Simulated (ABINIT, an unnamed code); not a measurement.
# BeSe (F-43m): modes at Γ and the response to a field

Aim: the zone-centre modes of BeSe (F-43m).

Program: ABINIT 10.8.3. Level of theory: DFT PBE, scalar-relativistic, plane waves, SG15 norm-conserving pseudopotentials. Results are calculated unless marked as measured.

Report form: the programs' logs are mostly left out.

The database entry behind the starting cell differs from later determinations by our own check (about 1.3 % short), so it need not match the best structure at ambient conditions.

## Step 1: The structure

Symmetry: F-43m, No. 216, cubic system. The conventional cell has a = 5.070 Å, b = 5.070 Å, c = 5.070 Å, α = 90.00°, β = 90.00°, γ = 90.00°. Nearest to Be lie 4 Se at 2.20 Å. Se has 4 Be at 2.20 Å nearest. Farther neighbours and most contacts between anions are not listed.

## Step 2: A probe with smearing

A first run with smearing and empty bands tells whether the crystal has a gap, which decides between fixed occupations and smearing later on.

Contents of probe.abi:

```
# ground state
tolvrs 1.0d-08
prtden 1
prtwf 1

# basis, mesh and filling
ecut 40.0
ngkpt 6 6 6
nshiftk 1
shiftk 0.0 0.0 0.0
istwfk *1
occopt 7
tsmear 0.005
nband 11
nstep 100
diemac 9.0
prtebands 0
prtgsr 0
useylm 1

# cell and atoms
acell 6.774727458 6.774727458 6.774727458
rprim 
    -0.7071067812 0.0 0.7071067812
    0.0 0.7071067812 0.7071067812
    -0.7071067812 0.7071067812 0.0
ntypat 2
znucl 4 34
natom 2
typat 1 2
xred 
    0.0 0.0 0.0
    0.25 0.25 0.25
pp_dirpath "./pseudo"
pseudos "Be.upf, Se.upf"
```

Started as:

```sh
$ OMP_NUM_THREADS=1 mpirun -n 2 abinit probe.abi > probe.log
```

Numbers from this step:

```yaml
volume_per_atom: 16.29 Å³
pressure: 5.571 GPa
gap_on_the_k_mesh: 2.512 eV
```

A gap of 2.5 eV opens on this mesh, so the crystal is taken as an insulator; the printed pressure holds the stress of the finite basis too.

## Step 3: Relaxing the cell and atoms

The harmonic expansion starts where the forces on the atoms vanish, and stress shifts the frequencies, so cell and atoms are relaxed with tight thresholds.

Contents of relax.abi:

```
# relaxation
ionmov 2
optcell 2
ecutsm 0.5
dilatmx 1.08
ntime 40
tolmxf 2.0d-06
tolvrs 1.0d-14
prtwf 0
prtden 0
chksymtnons 0

# basis, mesh and filling
ecut 40.0
ngkpt 6 6 6
nshiftk 1
shiftk 0.0 0.0 0.0
istwfk *1
occopt 1
nband 5
nstep 100
diemac 9.0
prtebands 0
prtgsr 0
useylm 1

# cell and atoms
acell 6.774727458 6.774727458 6.774727458
rprim 
    -0.7071067812 0.0 0.7071067812
    0.0 0.7071067812 0.7071067812
    -0.7071067812 0.7071067812 0.0
ntypat 2
znucl 4 34
natom 2
typat 1 2
xred 
    0.0 0.0 0.0
    0.25 0.25 0.25
pp_dirpath "./pseudo"
pseudos "Be.upf, Se.upf"
```

Started as:

```sh
$ OMP_NUM_THREADS=1 mpirun -n 2 abinit relax.abi > relax.log
```

Step by step:

```
step  energy less that of the first step (eV)  largest force (eV/Å)  volume (Å³)
   1                                   0.0000                0.0000        32.58
   2                                  -0.0166                0.0000        33.14
   3                                  -0.0361                0.0000        34.66
   4                                  -0.0362                0.0000        34.77
   5                                  -0.0362                0.0000        34.77
```

```
conventional cell, symmetrised  before  after  change
                         a (Å)   5.070  5.181  +2.2 %
                         b (Å)   5.070  5.181  +2.2 %
                         c (Å)   5.070  5.181  +2.2 %
              volume (Å³/atom)   16.29  17.39  +6.7 %
```

Final coordinates:

```xyz
2
Lattice="-2.5907 0.0000 2.5907 0.0000 2.5907 2.5907 -2.5907 2.5907 0.0000" Properties=species:S:1:pos:R:3 pbc="T T T"
Be    0.0000    0.0000    0.0000
Se   -1.2953    1.2953    1.2953
```

Numbers from this step:

```
volume per atom : 17.39 Å³
pressure        : 4.46e-5 GPa
```

The volume changes by +6.7 % in this run and stands +6.7 % from the first cell.

## Step 4: Ground state

The response is built on these wavefunctions, so the potential is converged far more tightly than an energy would need.

Contents of gs.abi:

```
# ground state
tolvrs 1.0d-16
prtden 1
prtwf 1

# basis, mesh and filling
ecut 40.0
ngkpt 8 8 8
nshiftk 1
shiftk 0.0 0.0 0.0
istwfk *1
occopt 1
nband 5
nstep 100
diemac 9.0
prtebands 0
prtgsr 0
useylm 1

# cell and atoms
acell 6.923491482 6.923491482 6.923491482
rprim 
    -0.7071067812 0.0 0.7071067812
    0.0 0.7071067812 0.7071067812
    -0.7071067812 0.7071067812 0.0
ntypat 2
znucl 4 34
natom 2
typat 1 2
xred 
    0.0 0.0 0.0
    0.25 0.25 0.25
pp_dirpath "./pseudo"
pseudos "Be.upf, Se.upf"
```

Started as:

```sh
$ OMP_NUM_THREADS=1 mpirun -n 2 abinit gs.abi > gs.log
```

Numbers from this step:

* pressure: -0.03663 GPa

The cell stands at -0.037 GPa, close enough for phonons.

## Step 5: The gap at rest

Empty bands on the ground state's density check that the gap assumed so far is there in this cell.

Contents of gap.abi:

```
# empty bands on the ground state's density
iscf -2
getden_filepath "gso_DEN"
tolwfr 1.0d-12
nbdbuf 2
prtwf 0

# basis, mesh and filling
ecut 40.0
ngkpt 8 8 8
nshiftk 1
shiftk 0.0 0.0 0.0
istwfk *1
occopt 1
nband 9
nstep 100
diemac 9.0
prtebands 0
prtgsr 0
useylm 1

# cell and atoms
acell 6.923491482 6.923491482 6.923491482
rprim 
    -0.7071067812 0.0 0.7071067812
    0.0 0.7071067812 0.7071067812
    -0.7071067812 0.7071067812 0.0
ntypat 2
znucl 4 34
natom 2
typat 1 2
xred 
    0.0 0.0 0.0
    0.25 0.25 0.25
pp_dirpath "./pseudo"
pseudos "Be.upf, Se.upf"
```

Started as:

```sh
$ OMP_NUM_THREADS=1 mpirun -n 2 abinit gap.abi > gap.log
```

Numbers from this step:

| Property | Result |
| --- | --- |
| gap on the k-mesh | 2.659 eV |

In this cell the gap on the mesh is 2.7 eV, indirect (smallest direct 4.2 eV), so fixed occupations hold.

## Step 6: Linear response at Γ

The derivative of the wavefunctions by k comes first, since the response to a field is built on it; then the field and the displacements that symmetry doesn't supply are solved at q = 0.

It reads the wavefunctions written in step 4.

Contents of dfpt_gamma.abi:

```
ndtset 2

# common to the responses
getwfk_filepath "gso_WFK"
kptopt 2
nqpt 1
qpt 0.0 0.0 0.0
asr 0
chneut 0

# d/dk
rfelfd1 2
rfdir1 1 1 1
iscf1 -3
tolwfr1 1.0d-20

# displacements, field
rfphon2 1
rfatpol2 1 2
rfdir2 1 1 1
rfelfd2 3
getddk2 1
tolvrs2 1.0d-10
prtwf2 0

# basis, mesh and filling
ecut 40.0
ngkpt 8 8 8
nshiftk 1
shiftk 0.0 0.0 0.0
istwfk *1
occopt 1
nband 5
nstep 100
diemac 9.0
prtebands 0
prtgsr 0
useylm 1

# cell and atoms
acell 6.923491482 6.923491482 6.923491482
rprim 
    -0.7071067812 0.0 0.7071067812
    0.0 0.7071067812 0.7071067812
    -0.7071067812 0.7071067812 0.0
ntypat 2
znucl 4 34
natom 2
typat 1 2
xred 
    0.0 0.0 0.0
    0.25 0.25 0.25
pp_dirpath "./pseudo"
pseudos "Be.upf, Se.upf"
```

Started as:

```sh
$ OMP_NUM_THREADS=1 mpirun -n 2 abinit dfpt_gamma.abi > dfpt_gamma.log
```

This step gave:

```yaml
miss_of_the_charge_sum_rule: 0.01293 e
largest_acoustic_frequency_at_the_zone_centre_before_the_sum_rule: 3.95 cm⁻¹
highest_optical_zone_centre_mode_no_lo_to_term: 492.5 cm⁻¹
lowest_optical_zone_centre_mode: 492.5 cm⁻¹
mean_high_frequency_dielectric_constant: 6.099
largest_born_charge_in_size_third_of_the_trace: 1.578 e
```

Born charge (rows field, columns displacement), before the sum rule (e), principal values of the symmetric part by kind of site:

```
atom  atoms with these values    low  middle   high   mean
 Be1                        1   1.56    1.56   1.56   1.56
 Se2                        1  -1.58   -1.58  -1.58  -1.58
```

In full for Be1:

```
1.56 0.00 0.00
0.00 1.56 0.00
0.00 0.00 1.56
```

High-frequency dielectric tensor:

```
6.10 0.00 0.00
0.00 6.10 0.00
0.00 0.00 6.10
```

The acoustic modes at Γ come out as far as 4.0 cm⁻¹ from zero, where they should vanish, a small numerical error; the Born charges miss their sum rule by 0.013 e, which is good.

## Step 7: Modes with the sum rule

anaddb reads the merged derivatives, imposes the acoustic sum rule and charge neutrality, and adds the LO-TO term along chosen directions.

Contents of anaddb.abi:

```
ddb_filepath "gamma_DDB"
output_file "anaddb.abo"
outdata_prefix "anaddb"
asr 1
chneut 1
enunit 2
eivec 1
nph1l 1
qph1l 0.0 0.0 0.0 1.0
dieflag 1
nph2l 3
qph2l 
    1.0 0.0 0.0 0.0
    0.0 0.0 1.0 0.0
    1.0 1.0 1.0 0.0
```

Contents of mrgddb.in:

```
gamma_DDB
merged
2
dfpt_gammao_DS2_DDB
gso_DDB
```

Started as:

```sh
$ mrgddb < mrgddb.in > mrgddb.log
$ OMP_NUM_THREADS=1 anaddb anaddb.abi > anaddb.log
```

Read from the output:

```yaml
mean_static_dielectric_constant: 7.880
highest_mode_moved_by_the_lo_to_term: 559.8 cm⁻¹
```

No LO-TO term; unit eigenvectors of the mass-weighted matrix, from anaddb's displacements. Modes at Γ, with each element's share of the kinetic energy:

```
mode  frequency (cm⁻¹)  symmetry  Be %  Se %
   1               0.0  acoustic    10    90
   2               0.0  acoustic    10    90
   3               0.0  acoustic    10    90
   4             492.5        T2    90    10
   5             492.5        T2    90    10
   6             492.5        T2    90    10
```

Displacements in mode 4 (492.5 cm⁻¹), the largest set to 1:
```
Be1  0.00  0.00 -1.00
Se2  0.00  0.00  0.11
```

Trace of the oscillator strength, degenerate modes summed. Lines of the infrared spectrum (strongest = 100):

```
position (cm⁻¹)  lines merged  IR intensity, relative
            492             3                     100
```

Static dielectric tensor (ions relaxed, fixed cell):

```
7.88 0.00 0.00
0.00 7.88 0.00
0.00 0.00 7.88
```

The rule moves no optical mode by more than 0.1 cm⁻¹.

## Step 8: Sum rules set otherwise (asr 0)

Without the rule the raw error of the acoustic modes shows.

anaddb.abi, as its differences from that of step 7:

```diff
@@ -3,4 +3,4 @@
 outdata_prefix "anaddb"
-asr 1
-chneut 1
+asr 0
+chneut 0
 enunit 2
```

mrgddb.in is that of step 7.

Numbers from this step:

| Property | Result |
| --- | --- |
| mean static dielectric constant | 7.868 |

Zone-centre frequencies as printed; negative means imaginary. Modes:

```
mode  frequency (cm⁻¹)
   1              3.95
   2              3.95
   3              3.95
   4             492.5
   5             492.5
   6             492.5
```

## Step 9: Cross-check with the unnamed code

The same cell goes through another code, with its own cutoff. The potentials differ.

This step: DFT PBE, scalar-relativistic, plane waves, PseudoDojo norm-conserving pseudopotentials (unnamed code).

Contents of input.yaml:

```yaml
crystal:
  lattice:
    - [-2.5906652357, 0.0, 2.5906652357]
    - [0.0, 2.5906652357, 2.5906652357]
    - [-2.5906652357, 2.5906652357, 0.0]
  atoms:
    - { symbol: Be, position: [0.0, 0.0, 0.0] }
    - { symbol: Se, position: [0.25, 0.25, 0.25] }
kpoints:
  mp_grid: { grid: [8, 8, 8] }
hamiltonian:
  xc: pbe
  pseudopotentials: { kind: nc, accuracy: standard }
scf:
  occupations: { method: fixed }
output:
  eigenvalues: true
phonons:
  method: dfpt
  dielectric: true
  rigid_motions: translations
  qmesh: [4, 4, 4]
  temperatures: { t_max: 1000, t_step: 50 }
  qpath:
    path:
      - [[0.0, 0.0, 0.0], [0.0, 0.5, 0.5], [0.0, 0.625, 0.375]]
      - [[-0.375, 0.375, 0.0], [0.0, 0.0, 0.0], [0.0, 0.5, 0.0], [-0.25, 0.5, 0.25], [0.0, 0.5, 0.5]]
    npoints: 10
```

Started as:

```sh
$ dft run input.yaml --threads 2 --pin off --max-ram 4096MiB --backend cpu --events-out ev --progress --plain --runs-dir out
```

Elapsed: 18 min, on 2 threads; peak memory 2.3 GiB.

Read from the output:

* gap on the k-mesh: 2.680 eV
* sum-rule residual before enforcement: 5.59e-4 eV/Å²
* miss of the charge sum rule: 0.002439 e
* estimated error of the dielectric tensor: 0.01774
* estimated error of the Born charges: 0.01875 e
* lowest frequency on the path: 0 cm⁻¹
* share of modes beyond 3i cm⁻¹ on the dense interpolated mesh: 0
* mean frequency: 320.5 cm⁻¹
* Debye temperature (second moment): 681 K
* logarithmic mean frequency: 263.2 cm⁻¹
* highest optical zone-centre mode (no LO-TO term): 493.1 cm⁻¹
* lowest optical zone-centre mode: 493.1 cm⁻¹
* mean high-frequency dielectric constant: 5.976
* largest Born charge in size (third of the trace): 1.560 e

Frequencies (cm⁻¹) at each irreducible wavevector; negative means imaginary. Frequencies by wavevector:

```
  q (fractions)  star  mode 1  mode 2  mode 3  mode 4  mode 5  mode 6
          0 0 0     1       0       0       0   493.1   493.1   493.1
       0 0 0.25     8   77.39   77.39   155.2   481.8   481.8   556.8
       0 0 -0.5     4   100.5   100.5   216.3   478.2   478.2   553.5
    0 0.25 0.25     6   106.8   106.8   156.9   462.7   462.7     576
    0 0.25 -0.5    24   126.3   157.6   199.8   457.3   464.3     548
   0 0.25 -0.25    12   111.9   155.1   185.4   469.7   475.9   527.9
    0 -0.5 -0.5     3   140.8   140.8   216.7   444.2   444.2   597.2
0.25 -0.5 -0.25     6   162.5   173.7   192.3   445.3   480.4     520
```

No LO-TO term; unit eigenvectors of the mass-weighted matrix. The modes at Γ (shares of kinetic energy by element, %):

```
mode  frequency (cm⁻¹)  symmetry  Be %  Se %
   1               0.0        T2    10    90
   2               0.0        T2    10    90
   3               0.0        T2    10    90
   4             493.1        T2    90    10
   5             493.1        T2    90    10
   6             493.1        T2    90    10
```

Transverse modes. Infrared lines, with heights relative to the strongest:

```
position (cm⁻¹)  label  IR intensity ((D/Å)²/amu), degenerate modes summed, relative
            493     T2                                                           100
```

The first program did not finish its set of wavevectors, so the full set rests on the unnamed code alone.

## Step 10: Summary of results

```yaml
space_group_after_relaxation: F-43m
volume_per_atom: 17.4 Å³
highest_optical_zone_centre_mode_no_lo_to_term: 492.5 cm⁻¹
highest_mode_moved_by_the_lo_to_term: 559.8 cm⁻¹
mean_high_frequency_dielectric_constant: 6.10
largest_born_charge_in_size_third_of_the_trace: 1.58 e
mean_static_dielectric_constant: 7.88
imaginary_optical_modes_at_the_zone_centre_no_q_mesh_in_this_session_from_this_program: none
```

**Reading.** At the PBE level the optical modes of BeSe (F-43m) at the zone centre (no LO-TO term) lie at 492 cm⁻¹. Along the directions run, the highest mode that the macroscopic field moves lies at 560 cm⁻¹. Lattice motion raises the mean dielectric constant from 6.099 to 7.880. The Born charge of Be is 1.565 e against a formal charge of +2: moving the atom carries less polarisation than a rigid ion would, as is usual in tetrahedral, largely covalent crystals. The Lyddane-Sachs-Teller relation holds: (ωLO/ωTO)² is 1.29 and ε₀/ε∞ is 1.29. These are harmonic frequencies at zero temperature: anharmonic shifts and linewidths and thermal expansion are left out. A run on a mesh of wavevectors was begun and cut off at its time limit; it is not shown, and nothing is said of wavevectors that it left out.

[Host names and launcher messages were left out of these logs when they were recorded.]

[Logs are printed without paths, hosts, clocks, repeated set-up lines and the standing remarks that a program may print on its own settings, such as how far it seeks lower states.]

[Hosts, paths, dates, database ids (printed as entryN), source tags and the programs' standing remarks are cut or masked in the printed files.]
